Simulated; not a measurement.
# Predicting a coupling of MnS (Rambergite) in P6_3mc, not its usual structure from a short series in U

One exchange coupling of MnS (Rambergite) in P6_3mc, not its usual structure was computed for several values of U. Fit a simple law to all rows but one, and predict the row left out.

Program: an electronic-structure code. Level of theory: PBEsol with U = 4 eV on Mn d; plane-wave spin-polarised DFT, collinear, PAW, exchange couplings from one run's states; PAW set soft_1. Results are calculated unless marked as measured.

The database entry behind the starting cell differs from later determinations by our own check (about 0.3 % short against later determinations), so it need not match the best structure at ambient conditions.

In doubt: couplings from runs with rigid moments are approximate, which bears on exchange couplings and what follows from them; warnings of the run leave room for a lower electronic state (in some of the runs), so energies may not be the lowest and differences between runs may mislead.

## Step 1: Set-up

The structure is hexagonal, space group P6_3mc (No. 186). Conventional cell: a = 3.976 Å, b = 3.976 Å, c = 6.432 Å, α = 90.00°, β = 90.00°, γ = 120.00°. Nearest to Mn lie 4 S at 2.41 to 2.48 Å. S has 4 Mn at 2.41 to 2.48 Å nearest. Farther neighbours and most contacts between anions are not listed.

As a file:

```cif
data_structure
_symmetry_space_group_name_H-M 'P 1'
_symmetry_Int_Tables_number 1
_cell_length_a 3.9760
_cell_length_b 7.9520
_cell_length_c 7.5617
_cell_angle_alpha 58.277
_cell_angle_beta 105.242
_cell_angle_gamma 120.000
_cell_volume 176.12
loop_
_atom_site_label
_atom_site_type_symbol
_atom_site_fract_x
_atom_site_fract_y
_atom_site_fract_z
_atom_site_occupancy
Mn1 Mn 0.33333 0.33333 0.00000 1
Mn2 Mn 0.33333 0.83333 0.00000 1
Mn3 Mn 0.66667 0.91667 0.50000 1
Mn4 Mn 0.66667 0.41667 0.50000 1
S5 S 0.33333 0.14083 0.38500 1
S6 S 0.33333 0.64083 0.38500 1
S7 S 0.66667 0.72417 0.88500 1
S8 S 0.66667 0.22417 0.88500 1
```

## Step 2: The reference run

input.yaml

```yaml
crystal:
  lattice:
    - [3.976, 0.0, 0.0]
    - [-3.976, 6.8866340108, 0.0]
    - [-1.988, 3.4433170054, 6.432]
  atoms:
    - { symbol: Mn, position: [0.3333333333, 0.3333333334, 0.0], spin: 4.3 }
    - { symbol: Mn, position: [0.3333333333, 0.8333333333, 0.0], spin: -4.3 }
    - { symbol: Mn, position: [0.6666666667, 0.9166666666, 0.5], spin: 4.3 }
    - { symbol: Mn, position: [0.6666666667, 0.4166666666, 0.5], spin: -4.3 }
    - { symbol: S, position: [0.3333333333, 0.1408333333, 0.385] }
    - { symbol: S, position: [0.3333333333, 0.6408333333, 0.385] }
    - { symbol: S, position: [0.6666666667, 0.7241666666, 0.885] }
    - { symbol: S, position: [0.6666666667, 0.2241666666, 0.885] }
magnetization:
  spin_polarized: true
kpoints:
  mp_grid: { grid: [8, 8, 8] }
  band_path:
    path:
      - [0.0, 0.0, 0.0]
      - [-0.5477651002, 0.5477651002, 0.2738825501]
      - [-0.4522348998, 0.4522348998, -0.2738825501]
      - [0.0, 0.0, -0.5]
      - [0.0, 0.0, 0.0]
      - [0.0, -0.5, -0.5]
      - [-0.5, 0.0, -0.25]
    npoints: 11
hamiltonian:
  xc: pbesol
  hubbard:
    sites: [{ species: Mn, l: d, u_eff: 4.0, starting_ns: occupation_matrices }]
    projectors: ortho-atomic
  pseudopotentials: { kind: paw, paw: { folder: soft_1 }, xc_functional: pbe }
scf:
  occupations: { method: fermi_dirac, width: 0.05 }
  lower_state_search: "off"
output:
  write_bands: true
  eigenstates:
    nscf_kmesh: { grid: [8, 8, 8] }
    top_band: c84
    exchange_couplings: { magnetic: [{ species: Mn }] }
checkpoint:
  read: ground.run
```

Started as:

```sh
$ dft run input.yaml --threads 4 --pin off --max-ram 8192MiB --backend cpu --events-out ev --progress --plain --runs-dir out
```

Numbers of over 12 decimals in the logs are rounded to 6 here.

What it wrote:

```text
[...]
k-point 0 ↑: bands = [... 38 lower, 5.5327, 5.6830, 6.0850, 6.1615, 8.6537, 9.2673, 9.5647, 9.7707, ... 15 higher]
  k-point 1 ↑: bands = [... 38 lower, 5.5505, 5.6466, 6.0015, 6.0855, 8.8514, 9.2555, 9.5723, 9.7761, ... 15 higher]
  k-point 2 ↑: bands = [... 38 lower, 5.4918, 5.5909, 5.7346, 6.0881, 9.2480, 9.2974, 9.5800, 9.7885, ... 15 higher]
  k-point 149 ↓: bands = [... 38 lower, 4.5524, 4.7857, 5.0038, 5.3475, 9.2351, 9.4273, 9.5296, 9.7051, ... 15 higher]
Occupation matrices written to <dir>
[key lines of the parts left out:]
SCF converged after 13 iterations
Magnetization: 0.0000 μB (42.0000 up, 42.0000 down)
Free energy (F): -19014.746823 eV
Fermi energy:    7.484456 eV
```

It took 4.9 min on 4 threads of AMD EPYC 9R14 (Zen 4), shared host; peak memory 4.7 GiB.

No rotation is typed; constrained moments failed or did not fit here, and the run fell back to rigid ones.

The state is antiferromagnetic, the couplings are taken by the formula for rigid moments, and E = −Σ J_ij e_i·e_j over ordered pairs of unit vectors. The series follows the Mn–Mn pairs at 3.98 Å that are the strongest in this run. The other runs read the same saved state with another U_eff and converge it again.

## Step 3: The series

| U (eV) | J (meV) | mean-field temperature (K) | largest moment (μB) | cheapest rotation on the mesh | gap |
| --- | --- | --- | --- | --- | --- |
| 0 | -17.29 | 488 | 3.98 | negative | open |
| 2 | -10.61 | 291 | 4.16 | negative | open |
| 3 | ? | ? | ? | ? | ? |
| 4 | -6.467 | 174 | 4.27 | negative | open |
| 5 | -5.022 | 134 | 4.31 | negative | open |
| 6 | -3.881 | 102 | 4.35 | negative | open |

The cheapest rotation is the lowest energy of a small turn of the moments; a negative one marks a state that is not the lowest by its couplings. Wanted: J at U = 3 eV.

## Step 4: The fit

As a first guess: antiferromagnetic exchange by virtual hops, direct or through an anion, goes as t²/(U + Δ) in its simplest form, with a hopping t and an offset Δ that U does not change. Then 1/|J| is a straight line in U: 1/|J| = a + b U.

| x = U | y = 1/\|J\| | x − x̄ | y − ȳ | fit |
| --- | --- | --- | --- | --- |
| 0 | 0.05784 | -3.4 | -0.0949 | 0.04239 |
| 2 | 0.09425 | -1.4 | -0.0585 | 0.1073 |
| 4 | 0.1546 | 0.600 | 0.00193 | 0.1722 |
| 5 | 0.1991 | 1.6 | 0.0464 | 0.2046 |
| 6 | 0.2577 | 2.6 | 0.105 | 0.2371 |

With x̄ = 3.4 and ȳ = 0.1527, least squares gives b = Σ(x − x̄)(y − ȳ)/Σ(x − x̄)² = 0.03244 and a = ȳ − b x̄ = 0.04239. At x = 3 the line gives y = 0.1397, so J = -7.16 meV.

## Step 5: Outcome

| Quantity | Value |
| --- | --- |
| J predicted by the fit | -7.16 meV |
| J of the withheld run | -8.29 meV |
| mean-field temperature of the withheld run | 225 K |
| largest moment of the withheld run | 4.22 μB |
| its cheapest rotation and gap | negative, open |

In words: The fit predicts -7.16 meV, and the withheld run gave -8.29 meV: a miss of 14 %. The line holds the rows used within 37 % of J, so this law does not describe the series. No offset Δ is read from this fit. A straight line in J itself holds these rows as well or better (within 27 %), so the series does not single out the hopping form. In 6 of the 6 runs the program gave no Tyablikov temperature (state not lowest). In every row the state is not the lowest by its own couplings, so another order may lie lower. At 0, 2 and 3 another pair is stronger than the one followed. Where the cheapest rotation is negative the state is not the lowest by its own couplings, or nearly so, and the mean-field temperature can be that of another order; the fit is made on J alone.

To bear in mind: Couplings at rigid moments can miss size and sign. Temperatures are mean-field values for classical spins, which lie above the model's own transition. Against total energies, these couplings put the other orders at 11 meV («antiferro q=(0,1/2,0) +−+−», self-consistent 9.6), 26 meV («antiferro +−», self-consistent 26), 50 meV («antiferro q=(0,0,1/2) +−+−», self-consistent 50) and 80 meV («ferro ++», self-consistent 79) a magnetic atom above «antiferro q=(0,1/2,1/2) +−+−» (free energies at a smearing of 0.05 eV; pairs out to 9.9 Å, the last 1 Å of which moves the sums by up to 0.052 meV; q in fractions of the reciprocal vectors of the smallest cell). The cell is a database entry; whether it is the phase that this substance takes at low temperature was not checked, so the results belong to this structure alone. The program's own search for lower states was off in the run that this rests on.

[Logs and program files are shortened in this print: banners, set-up blocks, solver, clock and traceback lines can be left out without a mark of their own.]

[Logs are printed without paths, hosts, clocks, repeated set-up lines and the standing remarks that a program may print on its own settings, such as how far it seeks lower states.]

[Hosts, paths, dates, database ids (printed as entryN), source tags and the programs' standing remarks are cut or masked in the printed files.]

[Where a cell is said to come from a database of computed structures, the database is the Materials Project.]
